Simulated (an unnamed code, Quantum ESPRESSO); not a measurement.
# Angle-resolved view of monolayer H-MoSe2, part 5 of 5

Wanted: the bands by layer, the work function or ionisation potential, and valence spectra of monolayer H-MoSe2.

From the literature, measured:
- Band energy, conduction band Q point against Fermi level: 0.86 eV (scanning tunneling spectroscopy; MBE-grown single layer on graphite; 77 K; sample bias relative to Fermi level; depends on doping and substrate alignment; compare only differences between critical points). “Probing critical point energies of transition metal dichalcogenides: surprising indirect gap of single layer SL-WSe2”, 2014, arxiv:1412.8487.
- Band energy, valence band apex at K against Fermi level: -2.09 eV (ARPES, He I; about one layer on sapphire(001), Se cap removed; 300 K; relative to the Fermi level, so depends on doping, substrate and possible charging). “Large-area epitaxial growth of MoSe2 via an incandescent molybdenum source”, 2015, arxiv:1509.02694.
- Band energy, valence band maximum at K above the valence band state at Gamma: 0.4 eV (scanning tunnelling spectroscopy; single-layer MoSe2 on hBN/Ru(0001), graphene and HOPG; 77 K; Approximate separation stated generally for spectra on three different substrates). “Band gap renormalization and work function tuning in MoSe2/hBN/Ru(0001) heterostructures”, 2016, arxiv:1609.01777.

The unnamed code and Quantum ESPRESSO 7.5; DFT, LDA, plane-wave PAW, default files, scalar-relativistic (the session's first sound run).

So far. Step 4 (Bands by layer): The largest force component on a free atom is 0.118 eV/Å. The relaxation held a dispersion term that this run leaves out, so the two needn't agree; the term doesn't enter the levels.

## (8) Quantum ESPRESSO: bands

Level of this step: DFT, LDA, plane waves, ultrasoft GBRV pseudopotentials, scalar-relativistic (Quantum ESPRESSO).

The bands are solved at chosen points on the fixed potential, and their plane-wave coefficients give each state's share by layer.

Contents of bands.in:

```
&control
  calculation = 'bands'
  prefix = 'pes'
  outdir = './tmp'
  pseudo_dir = './pp'
  verbosity = 'high'
/
&system
  ibrav = 0
  nat = 3
  ntyp = 2
  ecutwfc = 40.0
  ecutrho = 200.0
  occupations = 'smearing'
  nbnd = 21
  smearing = 'fd'
  degauss = 0.00147
/
&electrons
  conv_thr = 1.8e-08
  mixing_beta = 0.3
  electron_maxstep = 120
  mixing_mode = 'local-TF'
  diago_full_acc = .true.
/
ATOMIC_SPECIES
Se 78.9710 se_lda_v1.uspp.F.UPF
Mo 95.9500 mo_lda_v1.uspp.F.UPF
CELL_PARAMETERS angstrom
 3.288000000 0.000000000 0.000000000
 -1.644000000 2.847491528 0.000000000
 0.000000000 0.000000000 18.225000000
ATOMIC_POSITIONS crystal
Se 0.666666667 0.333333333 0.589614180
Mo 0.333333333 0.666666667 0.500000000
Se 0.666666667 0.333333333 0.410385820
K_POINTS crystal
48
 0.33333333 0.33333333 0.00000000 1
 0.31666667 0.31666667 0.00000000 1
 0.30000000 0.30000000 0.00000000 1
 0.28333333 0.28333333 0.00000000 1
 0.26666667 0.26666667 0.00000000 1
 0.25000000 0.25000000 0.00000000 1
 ! [... 40 more points ...]
 0.36666667 0.26666667 0.00000000 1
 0.35000000 0.30000000 0.00000000 1
```

Launch:

```
OMP_NUM_THREADS=1 mpirun -n 4 pw.x -nk 4 -in bands.in > bands.out
```

Numbers of over 12 decimals in the logs are rounded to 6 here.

Log:

```text
[banner, memory and clock lines left out]
Program PWSCF v.7.5 starts

          URL

     Atomic positions and unit cell read from directory:
     ./tmp/pes.save/

     Message from routine setup:
     using ibrav=0 with symmetry is DISCOURAGED, use correct ibrav instead

     G-vector sticks info

     bravais-lattice index     =            0
     lattice parameter (alat)  =       6.2134  a.u.
     unit-cell volume          =    1151.4853 (a.u.)^3
     number of atoms/cell      =            3
     number of atomic types    =            2
     number of electrons       =        26.00
     number of Kohn-Sham states=           21
     kinetic-energy cutoff     =      40.0000  Ry
     charge density cutoff     =     200.0000  Ry
     Exchange-correlation= SLA  PZ   NOGX NOGC
                           (   1   1   0   0   0   0   0)

     celldm(1)=   6.213419  celldm(2)=   0.000000  celldm(3)=   0.000000
     celldm(4)=   0.000000  celldm(5)=   0.000000  celldm(6)=   0.000000

     crystal axes: (cart. coord. in units of alat)
               a(1) = (   1.000000   0.000000   0.000000 )
               a(2) = (  -0.500000   0.866025   0.000000 )
               a(3) = (   0.000000   0.000000   5.542883 )

     reciprocal axes: (cart. coord. in units 2 pi/alat)
               b(1) = (  1.000000  0.577350 -0.000000 )
               b(2) = (  0.000000  1.154701  0.000000 )
               b(3) = (  0.000000 -0.000000  0.180412 )

     PseudoPot. # 1 for Se read from file:
     ./pp/se_lda_v1.uspp.F.UPF
     Pseudo is Ultrasoft + core correction, Zval =  6.0
     Generated by new atomic code, or converted to UPF format
     Using radial grid of  877 points,  6 beta functions with:
                l(1) =   0
                l(2) =   0
                l(3) =   1
                l(4) =   1
                l(5) =   2
                l(6) =   2
     Q(r) pseudized with  8 coefficients,  rinner =    1.300   1.300   1.300
                                                       1.300   1.300

     PseudoPot. # 2 for Mo read from file:
     ./pp/mo_lda_v1.uspp.F.UPF
     Pseudo is Ultrasoft + core correction, Zval = 14.0
     Generated by new atomic code, or converted to UPF format
     Using radial grid of  889 points,  6 beta functions with:
                l(1) =   0
                l(2) =   0
                l(3) =   1
                l(4) =   1
                l(5) =   2
                l(6) =   2
     Q(r) pseudized with  6 coefficients,  rinner =    1.000   1.000   1.000
                                                       1.000   1.000

     atomic species   valence    mass     pseudopotential
     Se                6.00    78.97100     Se( 1.00)
     Mo               14.00    95.95000     Mo( 1.00)

     12 Sym. Ops. (no inversion) found

                                    s                        frac. trans.

      isym =  1     identity

 cryst.   s( 1) = (     1          0          0      )
                  (     0          1          0      )
                  (     0          0          1      )

 cart.    s( 1) = (  1.0000000  0.0000000  0.0000000 )
                  (  0.0000000  1.0000000  0.0000000 )
                  (  0.0000000  0.0000000  1.0000000 )

      isym =  2     180 deg rotation - cart. axis [0,1,0]

 cryst.   s( 2) = (    -1          0          0      )
                  (     1          1          0      )
                  (     0          0         -1      )

 cart.    s( 2) = ( -1.0000000  0.0000000  0.0000000 )
                  (  0.0000000  1.0000000  0.0000000 )
                  (  0.0000000  0.0000000 -1.0000000 )

      isym =  3     120 deg rotation - cryst. axis [0,0,1]

 cryst.   s( 3) = (     0          1          0      )
                  (    -1         -1          0      )
                  (     0          0          1      )

 cart.    s( 3) = ( -0.5000000 -0.8660254  0.0000000 )
                  (  0.8660254 -0.5000000  0.0000000 )
                  (  0.0000000  0.0000000  1.0000000 )

      isym =  4     120 deg rotation - cryst. axis [0,0,-1]

 cryst.   s( 4) = (    -1         -1          0      )
                  (     1          0          0      )
                  (     0          0          1      )

 cart.    s( 4) = ( -0.5000000  0.8660254  0.0000000 )
                  ( -0.8660254 -0.5000000  0.0000000 )
                  (  0.0000000  0.0000000  1.0000000 )

      isym =  5     180 deg rotation - cryst. axis [1,-1,0]

 cryst.   s( 5) = (     0         -1          0      )
[...]
cart.    s( 5) = (  0.5000000 -0.8660254  0.0000000 )
[...]
isym =  6     180 deg rotation - cryst. axis [2,1,0]

 cryst.   s( 6) = (     1          1          0      )
[...]
cart.    s( 6) = (  0.5000000  0.8660254  0.0000000 )
[...]
isym =  7     inv. 180 deg rotation - cart. axis [0,0,1]

 cryst.   s( 7) = (     1          0          0      )
[...]
cart.    s( 7) = (  1.0000000  0.0000000  0.0000000 )
[...]
isym =  8     inv. 180 deg rotation - cart. axis [1,0,0]

 cryst.   s( 8) = (    -1          0          0      )
[...]
cart.    s( 8) = ( -1.0000000  0.0000000  0.0000000 )
[...]
isym =  9     inv.  60 deg rotation - cryst. axis [0,0,1]

 cryst.   s( 9) = (    -1         -1          0      )
[...]
cart.    s( 9) = ( -0.5000000  0.8660254  0.0000000 )
[...]
isym = 10     inv.  60 deg rotation - cryst. axis [0,0,-1]

 cryst.   s(10) = (     0          1          0      )
[...]
cart.    s(10) = ( -0.5000000 -0.8660254  0.0000000 )
[...]
isym = 11     inv. 180 deg rotation - cryst. axis [0,1,0]

 cryst.   s(11) = (     1          1          0      )
                  (     0         -1          0      )
                  (     0          0          1      )

 cart.    s(11) = (  0.5000000  0.8660254  0.0000000 )
                  (  0.8660254 -0.5000000  0.0000000 )
                  (  0.0000000  0.0000000  1.0000000 )

      isym = 12     inv. 180 deg rotation - cryst. axis [1,1,0]

 cryst.   s(12) = (     0         -1          0      )
                  (    -1          0          0      )
                  (     0          0          1      )

 cart.    s(12) = (  0.5000000 -0.8660254  0.0000000 )
                  ( -0.8660254 -0.5000000  0.0000000 )
                  (  0.0000000  0.0000000  1.0000000 )

   Cartesian axes

     site n.     atom                  positions (alat units)
         1        Se     tau(   1) = (   0.5000000   0.2886751   3.2681625  )
[...]
k(   10) = (   0.1833333   0.3175426   0.0000000), wk =   0.0416667
        k(   11) = (   0.1666667   0.2886751   0.0000000), wk =   0.0416667
        k(   12) = (   0.1500000   0.2598076   0.0000000), wk =   0.0416667
        k(   13) = (   0.1333333   0.2309401   0.0000000), wk =   0.0416667
        k(   14) = (   0.1166667   0.2020726   0.0000000), wk =   0.0416667
        k(   15) = (   0.1000000   0.1732051   0.0000000), wk =   0.0416667
        k(   16) = (   0.0833333   0.1443376   0.0000000), wk =   0.0416667
[...]
cryst. coord.
[...]
k(   41) = (   0.4666667   0.0666667   0.0000000), wk =   0.0416667
        k(   42) = (   0.4500000   0.1000000   0.0000000), wk =   0.0416667
        k(   43) = (   0.4333333   0.1333333   0.0000000), wk =   0.0416667
        k(   44) = (   0.4166667   0.1666667   0.0000000), wk =   0.0416667
        k(   45) = (   0.4000000   0.2000000   0.0000000), wk =   0.0416667
        k(   46) = (   0.3833333   0.2333333   0.0000000), wk =   0.0416667
        k(   47) = (   0.3666667   0.2666667   0.0000000), wk =   0.0416667
        k(   48) = (   0.3500000   0.3000000   0.0000000), wk =   0.0416667

     Dense  grid:    54731 G-vectors     FFT dimensions: (  27,  27, 160)

     Smooth grid:    39415 G-vectors     FFT dimensions: (  25,  25, 144)

     The potential is recalculated from file :
     ./tmp/pes.save/charge-density

     negative rho (up, down):  2.656E-03 0.000E+00
     Starting wfcs are   21 randomized atomic wfcs

     Band Structure Calculation
     Davidson diagonalization with overlap

     Computing kpt #:     1  of    12 on this pool

     Computing kpt #:     2  of    12 on this pool

     Computing kpt #:     3  of    12 on this pool

     Computing kpt #:     4  of    12 on this pool

     Computing kpt #:     5  of    12 on this pool

     Computing kpt #:     6  of    12 on this pool

     Computing kpt #:     7  of    12 on this pool

     Computing kpt #:     8  of    12 on this pool

     Computing kpt #:     9  of    12 on this pool

     Computing kpt #:    10  of    12 on this pool

     Computing kpt #:    11  of    12 on this pool

     Computing kpt #:    12  of    12 on this pool

     ethr =  6.92E-11,  avg # of iterations = 71.5

     End of band structure calculation

          k = 0.3333 0.5774 0.0000 (  4914 PWs)   bands (ev):

   -60.7228 -34.9969 -34.9607 -34.9116 -12.4177 -12.3058  -5.3052  -4.7237
    -4.1870  -3.5435  -3.0575  -2.1623  -0.1360   1.3479   2.5947   3.1210
     4.4548   6.5139   6.7789   8.8379   9.7690

          k = 0.3167 0.5485 0.0000 (  4904 PWs)   bands (ev):

   -60.7229 -35.0007 -34.9554 -34.9118 -12.4279 -12.3116  -5.2891  -4.8056
    -4.0886  -3.5316  -3.0733  -2.1375  -0.1629   1.3813   2.6064   3.0809
     4.4371   6.4511   6.9061   8.7802   9.6258

          k = 0.3000 0.5196 0.0000 (  4900 PWs)   bands (ev):

   -60.7233 -35.0073 -34.9440 -34.9126 -12.4607 -12.3299  -5.2379  -4.9465
    -3.8976  -3.4971  -3.1171  -2.0646  -0.2394   1.4734   2.6330   2.9610
     4.3898   6.4285   7.1216   8.6233   9.2914

          k = 0.2833 0.4907 0.0000 (  4882 PWs)   bands (ev):

   -60.7239 -35.0123 -34.9307 -34.9141 -12.5186 -12.3614  -5.1486  -5.0637
    -3.7306  -3.4091  -3.1761  -1.9544  -0.3471   1.5986   2.6603   2.7774
     4.3248   6.4958   7.3564   8.4085   8.9122

          k = 0.2667 0.4619 0.0000 (  4906 PWs)   bands (ev):

   -60.7248 -35.0143 -34.9167 -34.9163 -12.6021 -12.4060  -5.1357  -5.0202
    -3.6603  -3.2353  -3.2238  -1.8207  -0.4641   1.7242   2.5604   2.6740
     4.2557   6.6346   7.5744   8.1641   8.5706

          k = 0.2500 0.4330 0.0000 (  4924 PWs)   bands (ev):

   -60.7260 -35.0125 -34.9191 -34.9027 -12.7102 -12.4627  -5.1582  -4.8534
    -3.6589  -3.2833  -2.9843  -1.6751  -0.5735   1.8144   2.3515   2.6617
     4.1944   6.8127   7.6714   7.9022   8.3543

          k = 0.2333 0.4041 0.0000 (  4918 PWs)   bands (ev):

   -60.7275 -35.0067 -34.9225 -34.8889 -12.8399 -12.5299  -5.1338  -4.6508
    -3.6943  -3.3117  -2.7331  -1.5266  -0.6656   1.8211   2.2109   2.6174
     4.1463   6.9593   7.5936   7.6280   8.2072

          k = 0.2167 0.3753 0.0000 (  4936 PWs)   bands (ev):

   -60.7292 -34.9971 -34.9266 -34.8757 -12.9870 -12.6055  -5.0703  -4.4171
    -3.7549  -3.3146  -2.4870  -1.3825  -0.7390   1.7340   2.1684   2.5435
     4.1078   6.9075   7.3459   7.6145   7.9722

          k = 0.2000 0.3464 0.0000 (  4936 PWs)   bands (ev):

[...]
4.0687   6.6738   7.0617   7.5810   7.9407

          k = 0.1833 0.3175 0.0000 (  4924 PWs)   bands (ev):

[...]
4.0172   6.3971   6.7815   7.3226   8.1899

          k = 0.1667 0.2887 0.0000 (  4922 PWs)   bands (ev):

[...]
3.9443   6.1225   6.5105   7.0575   8.4271

          k = 0.1500 0.2598 0.0000 (  4926 PWs)   bands (ev):

[...]
3.8463   5.8632   6.2537   6.8081   8.2279

          k = 0.1333 0.2309 0.0000 (  4916 PWs)   bands (ev):

[...]
3.7243   5.6243   6.0150   6.5777   8.0309

          k = 0.1167 0.2021 0.0000 (  4913 PWs)   bands (ev):

[...]
3.5840   5.4083   5.7979   6.3664   7.8438

          k = 0.1000 0.1732 0.0000 (  4919 PWs)   bands (ev):

[...]
3.4335   5.2163   5.6051   6.1727   7.6621

          k = 0.0833 0.1443 0.0000 (  4923 PWs)   bands (ev):

[...]
3.2824   5.0481   5.4386   5.9937   7.2701

[...]
k = 0.4667 0.3464 0.0000 (  4924 PWs)   bands (ev):

[...]
3.9019   5.4530   7.6814   7.7168   8.1832

          k = 0.4500 0.3753 0.0000 (  4924 PWs)   bands (ev):

[...]
3.8032   5.5437   7.9416   8.0428   8.3569

          k = 0.4333 0.4041 0.0000 (  4938 PWs)   bands (ev):

[...]
3.8928   5.6544   8.1985   8.2496   8.8070

          k = 0.4167 0.4330 0.0000 (  4934 PWs)   bands (ev):

[...]
4.0247   5.7805   8.3057   8.5354   8.6598

          k = 0.4000 0.4619 0.0000 (  4922 PWs)   bands (ev):

   -60.7241 -35.0315 -34.9144 -34.9095 -12.5219 -12.3700  -5.3570  -5.1391
    -3.8831  -3.1485  -2.8079  -1.9733  -0.3421   1.6639   2.7161   2.9084
     4.1602   5.9207   8.1469   8.4199   8.8756

          k = 0.3833 0.4907 0.0000 (  4896 PWs)   bands (ev):

   -60.7236 -35.0214 -34.9259 -34.9133 -12.4832 -12.3457  -5.1997  -5.1795
    -3.8825  -3.1557  -3.1311  -2.0286  -0.2813   1.5597   2.7617   2.8617
     4.2819   6.0745   7.6899   8.5461   9.1572

          k = 0.3667 0.5196 0.0000 (  4892 PWs)   bands (ev):

   -60.7232 -35.0108 -34.9418 -34.9124 -12.4499 -12.3251  -5.2532  -4.9909
    -3.9451  -3.4101  -3.1010  -2.0897  -0.2154   1.4576   2.6634   2.9914
     4.3765   6.2401   7.2776   8.6766   9.4241

          k = 0.3500 0.5485 0.0000 (  4888 PWs)   bands (ev):

   -60.7229 -35.0013 -34.9549 -34.9118 -12.4265 -12.3110  -5.2910  -4.8133
    -4.0915  -3.5217  -3.0709  -2.1410  -0.1595   1.3789   2.6103   3.0852
     4.4354   6.4091   6.9435   8.7887   9.6558

     XML data file, pseudopotentials, collected wavefunctions

```

A(k,E), total over k along the path and E. Zero: valence-band maximum.

Values in eV⁻¹, 12 rows by 16 columns, each cell a mean:
```
0.41 0.53 0.77 0.89 0.89 0.53 0.75 0.56 0.69 0.94 0.99 1.36 1.53 1.65 0.82 0.42
1.64 1.62 1.09 0.73 1.18 2.85 3.18 3.22 2.07 1.31 1.06 0.66 0.63 0.86 1.70 1.64
0.73 1.18 1.75 2.11 1.87 0.70 0.24 0.35 1.26 1.65 1.74 1.65 1.47 1.30 1.00 0.72
0.50 0.19 0.20 0.25 0.18 0.14 0.13 0.14 0.15 0.17 0.16 0.16 0.16 0.16 0.21 0.51
0.90 0.65 0.27 0.26 0.53 0.87 0.91 0.90 0.70 0.25 0.17 0.23 0.34 0.64 0.82 0.90
0.19 0.55 1.47 1.79 1.58 1.44 1.73 1.62 1.46 1.81 1.89 1.81 1.70 0.89 0.31 0.19
0.94 0.93 0.86 1.06 1.61 2.18 2.41 2.29 1.96 1.75 1.22 1.06 1.02 1.49 1.18 0.94
1.26 1.64 1.32 1.27 1.71 1.47 0.94 1.18 1.66 0.86 0.90 1.00 1.00 1.01 1.63 1.33
1.72 1.36 1.64 1.69 0.69 0.15 0.11 0.12 0.34 1.42 1.61 1.07 1.00 1.04 1.13 1.65
1.56 1.64 1.37 0.98 0.80 0.30 0.15 0.19 0.58 0.93 1.05 1.06 1.02 1.02 1.24 1.55
0.53 0.36 0.21 0.12 0.24 0.71 0.85 0.81 0.45 0.15 0.32 0.88 0.96 0.98 0.80 0.55
0.06 0.06 0.05 0.04 0.04 0.05 0.06 0.06 0.04 0.04 0.05 0.08 0.12 0.10 0.07 0.06
```
Columns: k along the path (Å⁻¹) from 0 to 3.01; rows upwards: E (eV) from -7.01 to 4.30.

Peaks of A(k,E) at the labelled points: for each region the eleven nearest the zero at most, each over 6 % of that point's highest, and the highest may be left out; weight and spread sum the levels within three half widths or 0.3 eV, so near peaks share levels. Peaks of the spectral function, the first 40 of 79 rows:

```tsv
point	weight on	E (eV)	A (1/eV)	weight near the peak	rms spread of levels (eV)
K	total	-5.17	2.322	1	0
K	total	-4.59	2.468	1	0
K	total	-4.05	2.478	1	0
K	total	-3.41	2.494	1	0
K	total	-2.93	2.434	1	0
K	total	-2.03	2.245	1	0
K	total	0.01	2.182	1	0
K	total	1.49	2.207	1	0
K	total	2.73	2.338	1	0
K	total	3.25	2.333	1	0
K	top	-5.17	0.613	0.259	0
K	top	-4.59	0.79	0.327	0
K	top	-4.05	0.729	0.293	0
K	top	-3.39	0.655	0.249	0
K	top	-2.91	0.933	0.402	0
K	top	-2.03	0.633	0.28	0
K	top	0.01	0.246	0.11	0
K	top	1.49	0.126	0.051	0
K	top	2.73	0.631	0.284	0
K	top	3.25	0.344	0.137	0
K	middle	-5.17	0.239	0.103	0
K	middle	-4.57	0.162	0.053	0
K	middle	-4.05	0.347	0.14	0
K	middle	-3.41	0.681	0.307	0
K	middle	-2.03	0.296	0.13	0
K	middle	0.01	1.296	0.603	0
K	middle	1.49	1.122	0.515	0
K	middle	2.75	0.54	0.205	0
K	middle	3.25	1.136	0.513	0
Γ	total	-5.51	2.145	1	0
Γ	total	-2.25	4.525	2	0
Γ	total	-1.77	2.8	1	0
Γ	total	-1.21	4.534	2	0
Γ	total	-0.17	2.274	1	0
Γ	total	2.99	5.11	4	0.156
Γ	total	3.29	5.13	4	0.156
Γ	top	-5.51	0.456	0.213	0
Γ	top	-2.25	0.557	0.225	0
Γ	top	-1.77	0.778	0.321	0
Γ	top	-1.21	0.812	0.349	0
```

Levels are drawn here with a half width of 0.15 eV, so heights of A(k,E) don't compare between steps with other widths.

## (9) Cross-check between programs

Each program ran the same cell and functional with its own potentials and basis. Levels are from each run's zero of energy.

```tsv
quantity	unnamed code	QE
ionisation potential, upper face (eV)	5.64	5.65
level at K (eV)	-2.03	-2.03
level at K (eV)	0.00	0.00
level at K (eV)	1.48	1.48
level at K (eV)	2.73	2.73
level at Γ (eV)	-2.26	-2.26
level at Γ (eV)	-1.77	-1.77
level at Γ (eV)	-1.21	-1.21
level at Γ (eV)	-0.18	-0.18
level at M (eV)	-1.79	-1.79
level at M (eV)	-0.67	-0.67
level at M (eV)	-0.66	-0.66
level at M (eV)	1.96	1.96
```

## (10) Results

| Item | Value |
| --- | --- |
| ionisation potential | 5.64 eV |
| electron affinity (Kohn–Sham) | 4.16 eV |

**Reading.** The valence top of monolayer H-MoSe2 lies 5.64 eV below the vacuum and the lowest empty level 4.16 eV. The gap on the path is direct at K. The scalar-relativistic gap is 0.65 eV wider than in the crystal as given, the usual direction, since the bands that disperse along the stacking narrow in few sheets; relaxation of the sheet may add to it. At 21.2 eV the valence spectrum has its highest listed peaks within 10.8 eV at 0.7 eV (Mo 4d), 1.7 eV (Se 4p), 3.0 eV (Se 4p), 3.7 eV (Se 4p) and 4.9 eV (Se 4p). At 1486.7 eV the valence spectrum has its highest listed peaks within 13 eV at 0.7 eV (Mo 4d), 1.7 eV (Se 4p), 3.0 eV (Se 4p), 3.7 eV (Se 4p) and 12.6 eV (Se 4s). The shell named is the one with most of the intensity, cross sections included, not always the one with most states there. In the main run, from 1486.7 eV towards hard X-rays the Se 4s share grows by 36 points, as its cross section falls more slowly with photon energy than those of the shells it gains on. The plane-wave programs agree on the ionisation potential, upper face to 0.01 eV. Over the 12 levels in this table, those of QE differ from the unnamed code's by 0.002 eV on average and 0.007 eV at most, matching each to the nearest level within 0.3 eV. No difference from the measured values is worked out, since they weren't matched one to one with these outputs. The in-plane lattice is the parent's, not this functional's own, and band edges are sensitive to such strain. The affinity uses the Kohn–Sham gap, which is too small, so the true affinity is lower and the true ionisation potential usually higher.

[Logs are printed without paths, hosts, clocks, repeated set-up lines and the standing remarks that a program may print on its own settings, such as how far it seeks lower states.]

[Hosts, paths, dates, database ids (printed as entryN), source tags and the programs' standing remarks are cut or masked in the printed files.]

[Maps of the electrostatic potential energy from the unnamed code leave out the sawtooth potential of an applied field or a dipole correction, so their vacuum need not be flat; work functions include it.]
